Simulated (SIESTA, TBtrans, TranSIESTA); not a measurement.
# Green-function transport: point contact of two Pd(111) tips, apexes (Pd and Pd) 3.14 Å apart as built, 3 x 3 cell (relaxed at zero bias, lead layers held), part 4 of 4

The experiment to be met: low-temperature conductance histograms of Rh, Pd, Ir and Pt show a single peak, centred between 1.5 and 2.5 G0, taken as a one-atom contact (Quantum properties of atomic-sized conductors (review, 2002), arXiv cond-mat/0208239). Aim: how much does the transmission of point contact of two Pd(111) tips, apexes (Pd and Pd) 3.14 Å apart as built, 3 x 3 cell (relaxed at zero bias, lead layers held) hang on the level of theory, and what does each level cost? The current runs along the third cell vector; the first and last atoms are layers of the leads.

SIESTA 5.4.2, TBtrans 5.4.2 and TranSIESTA 5.4.2; PBE, numerical atomic orbitals (SZP), PseudoDojo norm-conserving files converted to PSML; other levels are named step by step (the session's first sound run).

So far, conductance (G₀): step 5 (T(E) at 0 V, case PBE, SZP, periodic) 0.806; step 7 (case basis SZ) 0.684; step 9 (case basis DZP) 0.967; step 11 (LDA PseudoDojo norm-conserving, case functional LDA) 0.859; step 12 (case transverse k mesh 1×1) 0.475.

In doubt: a PseudoDojo file used here is known to give poor structures and forces (step 14), which bears on pressures, cells, forces and phonons.

## Step 14: Transmission at zero bias

This step: PBE, numerical atomic orbitals (SZP), PseudoDojo norm-conserving files converted to PSML; open system by non-equilibrium Green functions (TBtrans 5.4.2).

Input file TBT.fdf:

```
TS.Voltage 0 eV
%block TBT.k
  4 0 0 0.0
  0 4 0 0.0
  0 0 1 0.0
%endblock TBT.k
%block TBT.Contour.line
  from -1.02 eV to 1.02 eV
  delta 0.04 eV
  method mid-rule
%endblock TBT.Contour.line
TBT.T.Bulk true
TBT.DOS.Gf true
TBT.T.Eig 5
TBT.Elecs.Eta 0.0001 eV
%include DEV.fdf
```

Started as:

```console
$ OMP_NUM_THREADS=1 mpirun -n 8 tbtrans TBT.fdf > open.tbt0.out
```

Output:

```text
[set-up: chosen lines alone; mixer, timer, moment and ruler lines and repeats of a warning are left out throughout]
                           *  WELCOME TO TBtrans  *
reinit: Reading from file TBT.fdf
reinit: System Label: DEV
tbt: Number of transport k-points = 10
tbt: Electronic temperature (reference)             =  300.0000 K
tbt: No applied bias
tbt:           >> Electrodes <<
tbt: >> Left
tbt:   Chemical shift                               =    0.000000 eV
tbt:   Electronic temperature                       =  300.000000 K
tbt:   Electrode self-energy imaginary Eta          =  0.1000E-03 eV
tbt: >> Right
tbt:   Chemical shift                               =    0.000000 eV
tbt:   Electronic temperature                       =  300.000000 K
tbt:   Electrode self-energy imaginary Eta          =  0.1000E-03 eV
ts:              >> TBtrans contour <<
 Left principal cell is perfect!
 Right principal cell is perfect!
Region (17): [A]-device
  [ 28 -- 44 ]
  [ 1 -- 27 ]
  [ 28 -- 32 ]
  [ 45 -- 71 ]
  [ 32 -- 44 ]
Region (2): [TRI] device region
tbt: [memory] sum of electrode and sparse: 33.654 MB
tbt: Estimated file size of DEV.TBT.nc: 1.822 MB
[...]
Currents (ensure entire Fermi function window):
Left -> Right, V [V] / I [A]:  0.00000     V /  0.00000     A
Left -> Right, V [V] / P [W]:  0.00000     V /  0.00000     W
```

It took 8.2 min on 8 MPI ranks of Arm Neoverse N1, shared host; peak memory 0.85 GiB.

The run finished with changed settings (negf = true); it serves as a test.

The cycle met its tolerances with 0.81 electrons missing, so this case is not a sound solution and its transmission is not used. The charge balance is the check that shows it.

The two runs compared:

```csv
quantity,this run,sound run,difference
transmission at the Fermi level,0.87342,0.91511,-0.0417
conductance (G₀),0.74593,0.80606,-0.0601
```

The two runs differ clearly in the conductance: 0.746 G₀ against 0.806 G₀.

## Step 15: Levels compared

This step: transmission of one junction over levels of basis, functional and code, with cost (SIESTA post-processed).

The levels are set side by side. They share one geometry, unless a row names other leads, so they differ by the settings that each row names.

Times from shared hosts; unsound rungs are left out. Ladder, by row:

```
                level  program  T at E_F, sum over listed spins  conductance (G0)  r.m.s. of T(E) from the first row  core-minutes, all zero-bias steps
   PBE, SZP, periodic  TBtrans                           0.9151            0.8061                                  0                              191.9
             basis SZ  TBtrans                            0.753            0.6843                             0.1716                              95.07
            basis DZP  TBtrans                            1.096            0.9667                             0.1499                              533.9
       functional LDA  TBtrans                           0.9846            0.8592                            0.02699                              183.1
transverse k mesh 1×1  TBtrans                           0.4825            0.4746                              0.276                              137.3
```

1e-10 stands for smaller values and for energies where a level's lead has no channel. Transmission against energy, zero at the Fermi level:

```
energy (eV)  PBE, SZP, periodic  basis SZ  basis DZP  functional LDA  transverse k mesh 1×1
     -1.000               0.771     0.705      0.838           0.769                  0.587
     -0.920               0.903     0.724      0.892           0.893                  0.887
     -0.840               0.906     0.810      0.880           0.898                  0.994
     -0.760                1.00     0.745      0.833            1.01                  0.846
     -0.680               0.914     0.476      0.581           0.917                  0.452
     -0.600               0.983     0.474      0.582           0.977                  0.477
     -0.520               0.507     0.345      0.320           0.579                  0.812
     -0.440               0.273     0.270      0.266           0.312                  0.349
     -0.360               0.248     0.283      0.301           0.257                  0.301
     -0.280               0.397     0.305      0.425           0.404                  0.229
     -0.200               0.551     0.302      0.616           0.531                  0.243
     -0.120               0.722     0.461      0.805           0.731                  0.242
     -0.040               0.901     0.653       1.01           0.960                  0.335
      0.000               0.915     0.753       1.10           0.985                  0.482
      0.040               0.634     0.697      0.849           0.688                  0.612
      0.120               0.519     0.501      0.739           0.535                  0.665
      0.200               0.446     0.486      0.625           0.466                  0.333
      0.280               0.483     0.486      0.638           0.496                  0.290
      0.360               0.492     0.486      0.619           0.496                  0.314
      0.440               0.493     0.467      0.600           0.491                  0.356
      0.520               0.492     0.452      0.582           0.484                  0.404
      0.600               0.489     0.441      0.589           0.479                  0.457
      0.680               0.488     0.433      0.598           0.485                  0.514
      0.760               0.510     0.428      0.610           0.504                  0.573
      0.840               0.530     0.422      0.630           0.523                  0.635
      0.920               0.551     0.455      0.667           0.543                  0.698
      1.000               0.592     0.486      0.718           0.592                  0.762
```

## Step 16: Summary of results

| Quantity | Value |
| --- | --- |
| conductance, PBE, SZP, periodic | 0.806 G₀ |
| conductance, basis SZ | 0.684 G₀ |
| conductance, basis DZP | 0.967 G₀ |
| conductance, functional LDA | 0.859 G₀ |
| conductance, transverse k mesh 1×1 | 0.475 G₀ |
| largest force component left on a free atom in the relaxation shown, at its settings | 0.0336 eV/Å |

What this shows: With T(E) at one k-point, a test of sampling and no level, the conductance is 0.475 G0. The conductance is 0.967 G0 by basis DZP and spans 0.684 (basis SZ) to 0.967 G0 (basis DZP) over the 4 levels of the ladder counted here; side tests aren't counted. So the choice matters moderately. Against the experiment, the case PBE, SZP, periodic gives 0.806 G0, which is lower; 0 of the 5 cases fall between 1.5 and 2.5 G0. A histogram averages over many geometries, of which this is one. Among rungs that give a conductance the cost spans 95 to 534 core-minutes on shared hosts, where costs within about 30 % count as alike and the number of cycles enters too; among the ladder's rungs the cheapest within 10 % of the conductance by PBE, SZP, periodic is functional LDA or PBE, SZP, periodic, a match at the Fermi level that need not hold over the whole curve. The lower face lies in the electrode layer itself, so the junction's own Hamiltonian is kept there and the leads enter by their self-energies alone. In the case functional LDA T(E) doesn't run one way near the Fermi level; it lies from 0.63 to 0.98 within 0.08 eV. T(E) is not on one transverse mesh throughout (4×4 and 1×1), so differences between cases hold the meshes' errors too. After the relaxation the apexes stand 3.58 Å apart. Of the session's 20 records, 6 are not shown: repeated electrode runs and relaxations, cycles of the same form as earlier ones, some side tests of settings, or summaries that rest on unsound runs.

[Logs are printed without paths, hosts, clocks, repeated set-up lines and the standing remarks that a program may print on its own settings, such as how far it seeks lower states.]

[Hosts, paths, dates, database ids (printed as entryN), source tags and the programs' standing remarks are cut or masked in the printed files.]

[The hand estimate by Mott's formula is printed only where it lies within 25 % of the full integral.]
